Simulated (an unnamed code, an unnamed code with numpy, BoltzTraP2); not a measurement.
## Strain and the band edges of LiLuO2

Wanted: volume and shear deformation potentials of LiLuO2, with elastic constants from the same runs. The cell was relaxed beforehand at this level; its volume lies 2.7 % under that of the starting entry.

Method: DFT PBEsol, scalar-relativistic, plane waves, PAW, in the unnamed code.

Report form: the programs' logs are mostly left out.

## (1) The structure

It takes space group R-3m (No. 166, trigonal). Conventional cell: a = 3.250 Å, b = 3.250 Å, c = 14.899 Å, α = 90.00°, β = 90.00°, γ = 120.00°. Nearest to Li lie 6 O at 2.29 Å. Nearest to Lu lie 6 O at 2.21 Å. Nearest to O lie 3 Lu at 2.21 Å and 3 Li at 2.29 Å. Farther neighbours and most contacts between anions are not listed.

## (2) Tight relaxation

The runs that follow take small differences, which need a base closer to rest than an ordinary relaxation gives.

File input.yaml:

```yaml
crystal:
  lattice:
    - [1.6251023063, 0.938253254, 4.9662882625]
    - [-1.6251023063, 0.938253254, 4.9662882625]
    - [0.0, -1.876506508, 4.9662882625]
  atoms:
    - { symbol: Li, position: [1.0, 0.0, 0.0] }
    - { symbol: Lu, position: [0.5, 0.5, 0.5] }
    - { symbol: O, position: [0.2453655489, 0.2453655489, 0.2453655489] }
    - { symbol: O, position: [0.7546344511, 0.7546344511, 0.7546344511] }
kpoints:
  mp_grid: { grid: [9, 9, 9] }
hamiltonian:
  xc: pbesol
scf:
  occupations: { method: fixed }
output:
  forces: true
  stress: true
  eigenvalues: true
relax:
  adjacent_minimum: "off"
  f_tol: 0.001
  max_steps: 60
  cell: { stress_tol: 0.01 }
```

The run is started by

```
$ dft run input.yaml --threads 2 --pin off --max-ram 5120MiB --backend cpu --events-out ev --progress --plain --runs-dir out
```

Run time: 9.7 s. Hardware: 2 threads of Arm Neoverse V2, shared host; peak memory 0.39 GiB; 19 s of CPU time.

Little changed from the start: no atom moved by 0.005 Å and no cell edge by 0.1 %.

Numbers from this step:

* free energy: -15942.7535 eV
* pressure: -0.001230 GPa
* energy per atom: -3985.6884 eV
* volume per atom: 11.36 Å³
* VBM k: 0, 0, 0
* CBM k: 0.1111, -0.4444, -0.4444
* gap on the ground-state mesh: 4.130 eV
* direct gap on the ground-state mesh: 4.444 eV

## (3) Curvature at the band edges

Central differences along 13 directions give the curvature at each extremum. Two step lengths are used, which the caption names.

File input.yaml:

```yaml
crystal:
  lattice:
    - [1.6251243478, 0.9382659797, 4.9658332731]
    - [-1.6251243478, 0.9382659797, 4.9658332731]
    - [0.0, -1.8765319593, 4.9658332731]
  atoms:
    - { symbol: Li, position: [1.0, 0.0, 0.0] }
    - { symbol: Lu, position: [0.5, 0.5, 0.5] }
    - { symbol: O, position: [0.2453659093, 0.2453659093, 0.2453659093] }
    - { symbol: O, position: [0.7546340907, 0.7546340907, 0.7546340907] }
kpoints:
  mp_grid: { grid: [9, 9, 9] }
hamiltonian:
  xc: pbesol
scf:
  occupations: { method: gaussian, width: 0.01 }
  n_extra_bands: 10
output:
  eigenvalues: true
  eigenstates:
    kpoints:
      - [0.0, -0.5, -0.5]
      - [0.002069173, -0.502069173, -0.5]
      - [0.001194637, -0.498805363, -0.502389275]
      - [0.006322695, -0.493677305, -0.493677305]
      - [0.002307862, -0.50061839, -0.501689472]
      - [0.00061839, -0.502307862, -0.498310528]
      - [0.005933947, -0.496992305, -0.495529179]
      - [-0.003007695, -0.505933947, -0.504470821]
      [... 204 more points cut here ...]
checkpoint:
  read: start.run
  write: ck
  compress: false
  write_wavefunctions: false
  write_every: 100000
```

Elapsed: 7.3 s, on 2 threads; peak memory 0.39 GiB.

Numbers from this step:

```
gap                             : 4.070 eV
least direct gap at the extrema : 4.444 eV
```

Principal masses from central differences at 0.008 and 0.03 1/Å; none where several bands meet, where no mass tensor could be fitted or where the gap at the point is too small for a parabola. Band extrema:

```
      band  point  k1    k2    k3  valleys in the zone  degeneracy  E - E_VBM (eV)  direct gap there (eV)  m1 (m_e)  m2 (m_e)  m3 (m_e)  DOS mass of one valley (m_e)  conductivity mass (m_e)  non-parabolicity (1/eV)
conduction      F   0  -0.5  -0.5                    3           1            4.07                  4.626     0.469     0.759      1.55                          0.82                    0.732                        -
conduction      Γ   0     0     0                    1           1           4.444                  4.444     0.391     0.391     0.626                         0.457                    0.447                        -
   valence      Γ   0     0     0                    1           1               0                  4.444         -         -         -                             -                        -                        -
   valence      L   0     0  -0.5                    3           1         -0.4977                   5.12     0.534      2.21      8.91                          2.19                     1.23                        -
```

The refined gap is 4.070 eV, 59 meV under the value on the ground-state mesh, which misses an extremum. Spin–orbit coupling is left out, and with these heavy atoms it can move the edges and change the masses.

## (4) Strained cell: uniform, +0.5 %

Uniform scaling of the cell gives the volume potentials and the stiffness against it.

The cell differs from the one that the last finished run ended in (a 5.309 → 5.335 Å, b 5.309 → 5.335 Å, c 5.309 → 5.335 Å).

File input.yaml:

```yaml
crystal:
  lattice:
    - [1.6332499695, 0.9429573096, 4.9906624394]
    - [-1.6332499695, 0.9429573096, 4.9906624394]
    - [0.0, -1.8859146191, 4.9906624394]
  atoms:
    - { symbol: Li, position: [1.0, 0.0, 0.0] }
    - { symbol: Lu, position: [0.5, 0.5, 0.5] }
    - { symbol: O, position: [0.2453659093, 0.2453659093, 0.2453659093] }
    - { symbol: O, position: [0.7546340907, 0.7546340907, 0.7546340907] }
kpoints:
  mp_grid: { grid: [6, 6, 6] }
hamiltonian:
  xc: pbesol
scf:
  occupations: { method: gaussian, width: 0.01 }
  n_extra_bands: 7
output:
  forces: true
  stress: true
  eigenvalues: true
  eigenstates:
    kpoints:
      - [0.0, 0.5, 0.5]
      - [0.5, 0.0, 0.5]
      - [0.5, 0.5, 0.0]
      - [0.0, 0.0, 0.0]
      - [0.0, 0.0, 0.0]
  write_potential: true
  volumetric_format: npy
relax:
  adjacent_minimum: "off"
  f_tol: 0.002
  max_steps: 30
```

Wall time 5.3 s (2 threads); peak memory 0.35 GiB; 10 s of CPU time.

Step by step:

```
step  energy less that of the first step (eV)  largest force component (eV/Å)
   1                                   0.0000                          0.1401
   2                                  -0.0012                          0.0444
   3                                  -0.0013                          0.0002
   4                                  -0.0013                          0.0002
```

Forces are held to the 12 operations that the run works with; a distortion that breaks them can't arise in this run.

Final coordinates:

```cif
data_structure
_symmetry_space_group_name_H-M 'P 1'
_symmetry_Int_Tables_number 1
_cell_length_a 5.3351
_cell_length_b 5.3351
_cell_length_c 5.3351
_cell_angle_alpha 35.653
_cell_angle_beta 35.653
_cell_angle_gamma 35.653
_cell_volume 46.12
loop_
_atom_site_label
_atom_site_type_symbol
_atom_site_fract_x
_atom_site_fract_y
_atom_site_fract_z
_atom_site_occupancy
Li1 Li 0.00000 0.00000 0.00000 1
Lu2 Lu 0.50000 0.50000 0.50000 1
O3 O 0.24474 0.24474 0.24474 1
O4 O 0.75526 0.75526 0.75526 1
```

From the run's Fermi level; bands 1 to 20 are filled. Levels at the listed points:

```
 k1   k2   k3  band 18 (eV)  band 19 (eV)  band 20 (eV)  band 21 (eV)  band 22 (eV)  band 23 (eV)
  0  0.5  0.5        -3.595        -2.809         -2.61         2.067          5.58          5.68
0.5    0  0.5        -3.595        -2.809         -2.61         2.067          5.58          5.68
0.5  0.5    0        -3.595        -2.809         -2.61         2.067          5.58          5.68
  0    0    0        -2.151        -2.151        -2.067         2.287         4.292         4.292
  0    0    0        -2.151        -2.151        -2.067         2.287         4.292         4.292
```

The pressure is -1.52 GPa.

## (5) Strained cell: uniform, -0.5 %

The opposite sign, so that central differences cancel the even orders.

The cell differs from the one that the last finished run ended in (a 5.335 → 5.282 Å, b 5.335 → 5.282 Å, c 5.335 → 5.282 Å).

input.yaml, as its differences from that of step 4:

```diff
@@ -2,5 +2,5 @@
   lattice:
-    - [1.6332499695, 0.9429573096, 4.9906624394]
-    - [-1.6332499695, 0.9429573096, 4.9906624394]
-    - [0.0, -1.8859146191, 4.9906624394]
+    - [1.6169987261, 0.9335746498, 4.9410041067]
+    - [-1.6169987261, 0.9335746498, 4.9410041067]
+    - [0.0, -1.8671492996, 4.9410041067]
   atoms:
```

Wall time 5.7 s (2 threads); peak memory 0.35 GiB.

Relaxation path:

```
step  energy less that of the first step (eV)  largest force component (eV/Å)
   1                                   0.0000                          0.1478
   2                                  -0.0013                          0.0379
   3                                  -0.0014                          0.0002
   4                                  -0.0014                          0.0002
```

The run keeps the 12 symmetry operations that it works with, so distortions that break them were not tested.

The relaxed structure:

```
Li Lu O
1.0
     1.61700    0.93357    4.94100
    -1.61700    0.93357    4.94100
     0.00000   -1.86715    4.94100
Li Lu O
1 1 2
Direct
  0.00000 0.00000 0.00000
  0.50000 0.50000 0.50000
  0.24600 0.24600 0.24600
  0.75400 0.75400 0.75400
```

From the run's Fermi level; bands 1 to 20 are filled. Levels at the listed points:

```
 k1   k2   k3  band 18 (eV)  band 19 (eV)  band 20 (eV)  band 21 (eV)  band 22 (eV)  band 23 (eV)
  0  0.5  0.5        -3.636        -2.766        -2.569         2.002         5.822         5.924
0.5    0  0.5        -3.636        -2.766        -2.569         2.002         5.822         5.924
0.5  0.5    0        -3.636        -2.766        -2.569         2.002         5.822         5.924
  0    0    0        -2.102        -2.102        -2.002         2.532         4.345         4.345
  0    0    0        -2.102        -2.102        -2.002         2.532         4.345         4.345
```

The pressure is 1.62 GPa.

First to last step the energy falls by 0.001 eV; the largest move, 0.009 Å, is that of O4 and 1 other atom alike.

## (6) Strained cell: along x, +0.5 %

A stretch along x gives the potentials and stresses for that axis.

input.yaml, as its differences from that of step 5:

```diff
@@ -2,5 +2,5 @@
   lattice:
-    - [1.6169987261, 0.9335746498, 4.9410041067]
-    - [-1.6169987261, 0.9335746498, 4.9410041067]
-    - [0.0, -1.8671492996, 4.9410041067]
+    - [1.6332499695, 0.9382659797, 4.9658332731]
+    - [-1.6332499695, 0.9382659797, 4.9658332731]
+    - [0.0, -1.8765319593, 4.9658332731]
   atoms:
```

The job ended after 11 s (2 threads; peak memory 0.38 GiB; 21 s of CPU time).

No atom moved by 0.005 Å in the relaxation.

From the run's Fermi level; bands 1 to 20 are filled. Levels at the listed points:

```
 k1   k2   k3  band 18 (eV)  band 19 (eV)  band 20 (eV)  band 21 (eV)  band 22 (eV)  band 23 (eV)
  0  0.5  0.5        -3.595        -2.798        -2.599         2.045         5.661         5.731
0.5    0  0.5        -3.595        -2.798        -2.599         2.045         5.661         5.731
0.5  0.5    0        -3.611        -2.815        -2.594         2.055         5.648         5.753
  0    0    0        -2.146        -2.136        -2.045          2.36         4.266         4.338
  0    0    0        -2.146        -2.136        -2.045          2.36         4.266         4.338
```

## (7) Strained cell: along x, -0.5 %

input.yaml, as its differences from that of step 6:

```diff
@@ -2,4 +2,4 @@
   lattice:
-    - [1.6332499695, 0.9382659797, 4.9658332731]
-    - [-1.6332499695, 0.9382659797, 4.9658332731]
+    - [1.6169987261, 0.9382659797, 4.9658332731]
+    - [-1.6169987261, 0.9382659797, 4.9658332731]
     - [0.0, -1.8765319593, 4.9658332731]
```

Wall time 11 s (2 threads); peak memory 0.38 GiB; 20 s of CPU time.

Hardly anything moved in the relaxation; the energy changed by under 0.2 meV an atom.

From the run's Fermi level; bands 1 to 20 are filled. Levels at the listed points:

```
 k1   k2   k3  band 18 (eV)  band 19 (eV)  band 20 (eV)  band 21 (eV)  band 22 (eV)  band 23 (eV)
  0  0.5  0.5         -3.63        -2.772        -2.576          2.03         5.745         5.875
0.5    0  0.5         -3.63        -2.772        -2.576          2.03         5.745         5.875
0.5  0.5    0        -3.615        -2.755        -2.581         2.018         5.758         5.856
  0    0    0        -2.112        -2.102        -2.018         2.462         4.303         4.378
  0    0    0        -2.112        -2.102        -2.018         2.462         4.303         4.378
```

## (8) Strained cell: along z, +0.5 %

A stretch along z gives the potentials and stresses for that axis.

input.yaml, as its differences from that of step 7:

```diff
@@ -2,5 +2,5 @@
   lattice:
-    - [1.6169987261, 0.9382659797, 4.9658332731]
-    - [-1.6169987261, 0.9382659797, 4.9658332731]
-    - [0.0, -1.8765319593, 4.9658332731]
+    - [1.6251243478, 0.9382659797, 4.9906624394]
+    - [-1.6251243478, 0.9382659797, 4.9906624394]
+    - [0.0, -1.8765319593, 4.9906624394]
   atoms:
```

The job ended after 5.2 s (2 threads; peak memory 0.35 GiB).

From the run's Fermi level; bands 1 to 20 are filled. Levels at the listed points:

```
 k1   k2   k3  band 18 (eV)  band 19 (eV)  band 20 (eV)  band 21 (eV)  band 22 (eV)  band 23 (eV)
  0  0.5  0.5        -3.622        -2.774        -2.593         2.043         5.669         5.808
0.5    0  0.5        -3.622        -2.774        -2.593         2.043         5.669         5.808
0.5  0.5    0        -3.622        -2.774        -2.593         2.043         5.669         5.808
  0    0    0        -2.119        -2.119        -2.043         2.386         4.329         4.329
  0    0    0        -2.119        -2.119        -2.043         2.386         4.329         4.329
```

## (9) Strained cell: along z, -0.5 %

The same strain reversed: the difference of the two runs gives the linear term.

input.yaml, as its differences from that of step 8:

```diff
@@ -2,5 +2,5 @@
   lattice:
-    - [1.6251243478, 0.9382659797, 4.9906624394]
-    - [-1.6251243478, 0.9382659797, 4.9906624394]
-    - [0.0, -1.8765319593, 4.9906624394]
+    - [1.6251243478, 0.9382659797, 4.9410041067]
+    - [-1.6251243478, 0.9382659797, 4.9410041067]
+    - [0.0, -1.8765319593, 4.9410041067]
   atoms:
```

The job ended after 4.2 s (2 threads; peak memory 0.35 GiB; 8 s of CPU time).

From the run's Fermi level; bands 1 to 20 are filled. Levels at the listed points:

```
 k1   k2   k3  band 18 (eV)  band 19 (eV)  band 20 (eV)  band 21 (eV)  band 22 (eV)  band 23 (eV)
  0  0.5  0.5        -3.609        -2.801        -2.587         2.026          5.73         5.795
0.5    0  0.5        -3.609        -2.801        -2.587         2.026          5.73         5.795
0.5  0.5    0        -3.609        -2.801        -2.587         2.026          5.73         5.795
  0    0    0        -2.134        -2.134        -2.026         2.431         4.308         4.308
  0    0    0        -2.134        -2.134        -2.026         2.431         4.308         4.308
```

## (10) Deformation potentials

Levels of different cells share no zero. Differences between bands need none; single edges are taken against a deep semicore band.

This step: DFT PBEsol, scalar-relativistic, plane waves, PAW (unnamed code with numpy post-processing).

Numbers from this step:

* modulus for uniform scaling (Voigt): 104.5 GPa
* conduction volume potential: 4.571 eV, from the deepest semicore band
* valence volume potential: 0.212 eV, from the deepest semicore band
* longitudinal constants: 262.5, 262.5, 131.7 GPa, along x, y and z of the run's Cartesian frame, ions relaxed
* effective acoustic potentials: 4.6, 1.95 eV, electrons and holes, as the scattering model takes them: the volume part, with a shear part where a uniaxial potential or b and d were obtained; below cubic symmetry the r.m.s. over the strain directions that were run, each counted once
* bulk modulus: 90.7 GPa
* volume deformation potential of the gap: 4.359 eV, dE_gap/dlnV
* pressure coefficient of the gap: -44.1 meV/GPa

Central differences at +-0.005; hydro per unit volume strain; mean over a degenerate set; potential at the nuclei: smooth potential under a Gaussian of 0.2 Å, mean over atoms; neither reference gives absolute potentials. Deformation, by row:

```
strain        band  point  kx (Å⁻¹)  ky (Å⁻¹)  kz (Å⁻¹)  dE/d(strain), from the electrostatic potential at the nuclei (eV)  the same from the deepest semicore band (eV)  lowest branch less the mean (eV)  highest branch less the mean (eV)
 hydro  conduction      F     0.967     0.558    -0.422                                                                  -                                         4.571                                 -                                  -
 hydro  conduction      Γ         0         0         0                                                                  -                                        -5.756                                 -                                  -
 hydro     valence      Γ         0         0         0                                                                  -                                         0.212                                 -                                  -
    xx  conduction      F     0.967     0.558    -0.422                                                                  -                                         5.601                                 -                                  -
    xx  conduction      F         0    -1.116    -0.422                                                                  -                                         7.786                                 -                                  -
    xx  conduction      Γ         0         0         0                                                                  -                                        -6.072                                 -                                  -
    xx     valence      Γ         0         0         0                                                                  -                                         1.464                                 -                                  -
    zz  conduction      F     0.967     0.558    -0.422                                                                  -                                         1.053                                 -                                  -
    zz  conduction      Γ         0         0         0                                                                  -                                        -5.117                                 -                                  -
    zz     valence      Γ         0         0         0                                                                  -                                        -2.332                                 -                                  -
```

One per cent more volume, by uniform scaling, moves the gap of 4.07 eV by +44 meV.

## (11) Summary of results

| Quantity | Value |
| --- | --- |
| modulus for uniform scaling (Voigt) | 104.5 GPa |
| conduction volume potential | 4.571 eV, from the deepest semicore band |
| valence volume potential | 0.212 eV, from the deepest semicore band |
| longitudinal constants | 262.5, 262.5, 131.7 GPa, along x, y and z of the run's Cartesian frame, ions relaxed |
| effective acoustic potentials | 4.6, 1.95 eV, electrons and holes, as the scattering model takes them: the volume part, with a shear part where a uniaxial potential or b and d were obtained; below cubic symmetry the r.m.s. over the strain directions that were run, each counted once |
| bulk modulus | 90.7 GPa |
| volume deformation potential of the gap | 4.359 eV, dE_gap/dlnV |
| pressure coefficient of the gap | -44.1 meV/GPa |

The gap changes by 4.36 eV per unit of uniform volume strain, and by -44 meV per GPa of hydrostatic pressure. Uniform shrinking of the cell narrows the gap. Pressure strains the axes unevenly, so the pressure coefficient follows from the strain along each axis and is not the volume potential over the bulk modulus. Differences between bands need no reference. Shifts of a single edge depend on the reference, and the one used here is not absolute. Spin–orbit coupling is left out, which can shift and split bands of the heavier elements. Heavy hole masses rest on level differences of a few meV, which the changing plane-wave count disturbs at this cutoff; they can be off by a quarter. Below cubic symmetry pressure strains the axes unequally, so the pressure coefficient is built from the potentials along the axes and differs from −a/B.

[Launcher and loader lines and one remark on files are left out of these logs.]

[Logs are printed without paths, hosts, clocks, repeated set-up lines and the standing remarks that a program may print on its own settings, such as how far it seeks lower states.]

[Hosts, paths, dates, database ids (printed as entryN), source tags and the programs' standing remarks are cut or masked in the printed files.]
